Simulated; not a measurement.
# P2_1/m (COD entry) CsBC2F8, displaced supercell (96 atoms): cost and accuracy of settings, part 2 of 2

Aim: see how far forces, energy, pressure and gap of P2_1/m (COD entry) CsBC2F8, displaced supercell (96 atoms) move when the settings change, and what each change costs. A setting counts as converged where the r.m.s. difference of forces stays under 1 % of the r.m.s. force.

Kohn-Sham DFT, PBE, PAW (set soft_2), plane waves.

The cell: 8 Cs, 8 B, 16 C and 64 F. Spin–orbit coupling is left out.

So far. Step 7 (Γ point alone): Forces differ from the reference by 3.7 meV/Å r.m.s., 0.17 % of their size, well within a tolerance of 1 %; the energy by -0.24 meV/atom. The setting is coarser than the default on purpose. Step 8 (Other settings): Forces differ from the reference by 2.3 meV/Å r.m.s., 0.11 % of their size; the pressure by -0.65 GPa.

### 10. The reference in detail (continued)

Valence density in the ac plane at fractional y = 0.120, with atoms of Cs and B and C and F within 0.2 Å of it. It is the smooth field of the valence electrons, not physical close to the nuclei.

Ten steps, logarithmic in the rise over the least value, from '0' (0 e/Å³) to '9' (12 e/Å³), each cell a mean:
```
0000147874100110000002589741001100
0000135653212221000001366532112110
0000134554333321000001355543333210
0000235565443321000002355654444310
0001245555433321000012455554333210
0001233333444320000012334434443210
0001122122344321000001221224554210
0000110012355431000000001124664310
0000000113456532000000001234555310
0000001345555542100000024555554310
0000002588655432000000147986443210
0000014799643221000000158985322100
0000013687521100000000146863100000
1110002454210000111110123431000000
3321001121000001233321001100000012
4443100000000013444431000000000134
4443100000000124544542000000001345
1454200000000134413442000000001344
3443100000000134434431000000002454
4442100111000134544421001100001345
4321013442100023443210124321001234
2110136874200011221101367741000122
0000158985200000000001589852000001
```
Columns run along a (11.9 Å), rows up along c (8.3 Å). Atoms in or near the plane, at fractional coordinates: Cs at (0.01, 0.21), B at (0.34, 0.79), C at (0.35, 0.59), C at (0.22, 0.84), F at (0.21, 0.01), F at (0.25, 0.49), Cs at (0.51, 0.22), B at (0.85, 0.79), C at (0.85, 0.61), C at (0.72, 0.84), F at (0.71, 0.00), F at (0.74, 0.50).

Mean Löwdin charges: B +0.44, C +0.72, Cs +0.86, F -0.28 e (they miss 0.70 % of the electrons, so they add up to more than the cell's charge). The largest share in the top eV of filled states is F p (57 % of the projected weight), and in the lowest eV of empty states C p (35 % of the projected weight).

### 11. Distances and neighbours

Bonds and neighbours are counted at the geometry of the runs.

Density 2.86 g/cm³, 15.45 Å³ an atom.

Pair distribution functions g(r), in bins of 0.2 Å:

```csv
r (Å),total,F-F,F-C,F-B,F-Cs,C-C,C-B
1.10,0.09,0.00,0.42,0.00,0.00,0.00,0.00
1.30,3.15,0.00,11.05,5.68,0.00,0.00,2.44
1.50,1.39,0.00,3.62,3.83,0.00,0.00,5.96
1.70,0.56,0.00,0.00,0.00,0.00,0.00,20.05
1.90,0.13,0.30,0.00,0.00,0.00,0.00,0.00
2.10,0.91,2.04,0.00,0.00,0.00,0.00,0.00
2.30,0.92,1.13,1.16,1.46,0.00,0.00,0.00
2.50,1.20,0.18,1.75,6.56,0.00,0.00,0.00
2.70,0.55,0.70,0.17,0.83,0.00,3.84,0.00
2.90,0.77,1.27,0.47,0.00,0.65,1.11,0.00
3.10,1.01,1.28,0.85,0.00,2.27,0.00,0.00
3.30,1.40,1.64,0.16,0.00,5.68,0.00,0.00
3.50,0.82,1.39,0.00,0.00,1.83,0.00,0.00
3.70,0.70,0.82,0.80,0.24,0.60,0.00,0.00
3.90,1.21,1.42,1.90,0.84,0.00,0.00,0.00
4.10,0.91,0.52,2.54,0.21,0.21,0.00,0.00
4.30,0.96,0.59,1.38,0.81,0.38,0.00,0.97
4.50,0.87,0.36,0.35,2.90,0.80,2.94,0.92
4.70,0.94,1.02,0.31,1.22,1.35,2.34,0.00
4.90,0.75,1.05,0.39,0.05,1.25,0.00,1.50
5.10,1.05,0.77,0.82,0.75,2.20,1.40,2.49
5.30,1.10,0.98,0.69,1.06,1.86,1.32,1.66
5.50,0.87,0.84,0.65,1.23,1.33,0.00,0.00
5.70,0.90,0.89,1.02,0.28,1.00,1.12,0.56
5.90,1.33,1.77,1.40,0.23,0.70,1.32,0.53
6.10,1.04,1.00,0.96,1.27,0.47,2.71,0.00
6.30,1.14,1.05,1.31,1.65,1.10,0.94,0.91
6.50,1.08,1.27,0.95,1.57,0.52,0.00,2.62
```

Bonds by pair of elements; cutoffs follow the first minimum of g(r), held within bounds set by covalent radii, and pairs that aren't listed don't count as bonded:

```csv
pair A-B,cutoff (Å),bonds,mean length (Å),spread (Å),shortest (Å),B about A,A about B
F-C,1.62,48,1.36,0.066,1.17,0.75,3
F-B,1.72,16,1.40,0.061,1.25,0.25,2
F-Cs,3.93,104,3.31,0.168,2.96,1.62,13
C-B,1.95,16,1.62,0.087,1.40,1,2
```

How many atoms have how many bonded neighbours:

```csv
element,mean,2,3,4,13
B,4,0,0,8,0
C,4,0,0,16,0
Cs,13,0,0,0,8
F,2.62,24,40,0,0
```

First main peaks of g(r), for some of the pairs, lie near 2.17 Å (F-F), 1.36 Å (F-C), 1.39 Å (F-B), 3.33 Å (F-Cs), 2.68 Å (C-C) and 1.63 Å (C-B). Counting bonds as in the table, all B atoms have 4, all C atoms have 4, all Cs atoms have 13 and 62 % of F atoms have 3 bonded neighbours.

Local excerpt of 8 atoms (numbers count through the whole input) about C5, which bears the longest force; x, y, z are measured from there.

```csv
atom,x,y,z,distance (Å),bonds,Löwdin charge (e),Fx,Fy,Fz (eV/Å)
C5,0.00,0.00,0.00,0.00,4,0.75,-7.77,7.71,5.01
F20,0.66,-0.93,-0.27,1.17,3,-0.12,6.36,-8.79,-3.17
F17,0.57,1.14,-0.36,1.33,3,-0.26,2.75,2.30,-0.21
F15,-1.09,0.11,-0.84,1.38,2,-0.30,-1.80,-1.31,-0.97
B3,-0.46,0.05,1.66,1.72,4,0.43,1.37,0.21,0.28
F21,0.10,1.21,2.27,2.57,3,-0.37,0.11,0.31,-0.14
F24,0.16,-1.07,2.34,2.58,3,-0.39,-0.32,-0.12,-0.41
C7,-2.02,0.09,2.03,2.87,4,0.71,-2.53,0.08,-0.92
```

The column of bonds counts only the pairs F-C within 1.62 Å, F-B within 1.72 Å, F-Cs within 3.93 Å, C-B within 1.95 Å; other neighbours, such as metal atoms beside each other in a compound, aren't counted, and periodic images can show an atom twice.

### 12. Outcome

```
free energy per atom                             : -1066.3488 eV/atom
density                                          : 2.863 g/cm³
pressure                                         : 5.926 GPa
r.m.s. force component                           : 2.114 eV/Å
gap (highest filled to lowest empty level) : 5.805 eV
wall time of the 5 DFT runs                      : 1.7 min
```

What this shows: No finished run tests a higher cutoff or a denser k-mesh on its own, so convergence there is open. Of the numerical variants, Γ point alone (0.17 %) stays within 1 % of the reference. Among the changes of functional, dispersion, potentials or spin set against this reference that can be judged, functional PBEsol moves the forces most, by 187 meV/Å r.m.s. (8.8 %). Left aside here: hamiltonian.dispersion = "d3bjatm", scf.occupations.method = "gaussian" and scf.occupations.width = 0.005 (2.3 meV/Å).

The highest filled and lowest empty levels differ by 5.81 eV on the run's k-points; the mesh holds the band edges only if they fold onto it, so the gap at this level can be narrower or closed. Counting bonds as in the table, all B atoms have 4, all C atoms have 4, all Cs atoms have 13 and 62 % of F atoms have 3 bonded neighbours.

What to keep in mind: The geometry starts from published positions, was displaced at random and isn't relaxed at this level: its force components are 2.1 eV/Å r.m.s. The published positions, changed by the recipe (random displacements or longer bonds to H), lie far from the minimum at this level of theory. The pressure of 5.9 GPa belongs to a cell and atoms that aren't relaxed at this level.

Wall times in the study that this comes from, which may hold more runs than are used here (CsBC2F8, 96 atoms), all on 8 threads of AMD EPYC 9R45 (Zen 5), shared host:

| run | level | k-mesh | cutoff | wall time |
| --- | --- | --- | --- | --- |
| SCF and DOS | PBE | 1×1×2 | 420 eV | 11 s |
| SCF and DOS | PBEsol | 1×1×2 | 420 eV | 10 s |
| SCF and DOS | PBE | 1×1×2 | 1050 eV | 63 s |
| SCF and DOS (altered settings) | PBE | 1×1×1 | 420 eV | 5.9 s |
| SCF and DOS | PBE+D3(BJ) | 1×1×2 | 420 eV | 12 s |

[Logs are printed without paths, hosts, clocks, repeated set-up lines and the standing remarks that a program may print on its own settings, such as how far it seeks lower states.]

[Hosts, paths, dates, database ids (printed as entryN), source tags and the programs' standing remarks are cut or masked in the printed files.]
